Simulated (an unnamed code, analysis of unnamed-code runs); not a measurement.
Computed results, one entry a study.

**An added hole started on Fe in NbFeO4 (C2/m)**

The cell holds 48 atoms: 8 Nb, 8 Fe and 32 O. Cell: a = 7.699 Å, b = 12.353 Å, c = 13.145 Å, α = 35.0°, β = 95.8°, γ = 78.1°. It derives from NbFeO4 (space group C2/m). Nearest the centre at fractional (0.555, 0.752, 0.445): O19 at 0.50 Å, Fe16 at 1.92 Å, Fe13 at 1.92 Å, Fe11 at 2.54 Å, Nb2 at 2.61 Å, O48 at 2.69 Å, O45 at 2.70 Å, O40 at 2.72 Å. The cell carries charge +1.

- method: plane-wave PAW DFT, PBEsol+U; relaxation of all atoms of a supercell at fixed charge in a uniform background; PAW set soft_1 (and 2 further levels or steps)
- program: the unnamed code and analysis of the unnamed code runs 0.2.0
- settings of one run: cutoff 420 eV, 1×1×1 k-mesh, smearing width 0.01 eV, sites (15, 12), host order antiferromagnetic in the unit cell, high spin, PAW set soft 1, cell from the host's, relaxed in a run of its own, Hubbard terms Fe d U_eff 4.5 eV
- cost: 2 runs, 70 s in all on 8 threads of Arm Neoverse V2, shared host (the runs of this entry)
- notes: The cell carries charge +1 in a uniform background. The run is spin-polarised, with a total moment of 1.00 μB a cell (absolute 37.40). One k-point samples the zone, so gaps and level spacings can miss the band edges. Keep in mind: sampling at the zone centre alone can move energies of charged and open-shell states by tenths of an eV or more in cells of this size; the images are only 7.7 Å apart; gap and trapping depend on the U chosen (Fe d 4.5 eV).
- carrier trapped on the chosen site: no
- size of the moment change on that site: 0.16 μB

With PBEsol+U (4.5 eV) (Fe d 4.5 eV) the hole does not stay on the chosen Fe atom: it is spread over 9.1 atoms in effect, so no hop between such sites was computed. The magnetic order was assumed and need not be the ground state; parallel spins on neighbours help a carrier to spread. The search for lower electronic states was switched off. The largest change of moment is on O, not on Fe: at this level the hole prefers other orbitals than those of the trial site.

[Hosts, paths, dates, database ids (printed as entryN), source tags and the programs' standing remarks are cut or masked in the printed files.]
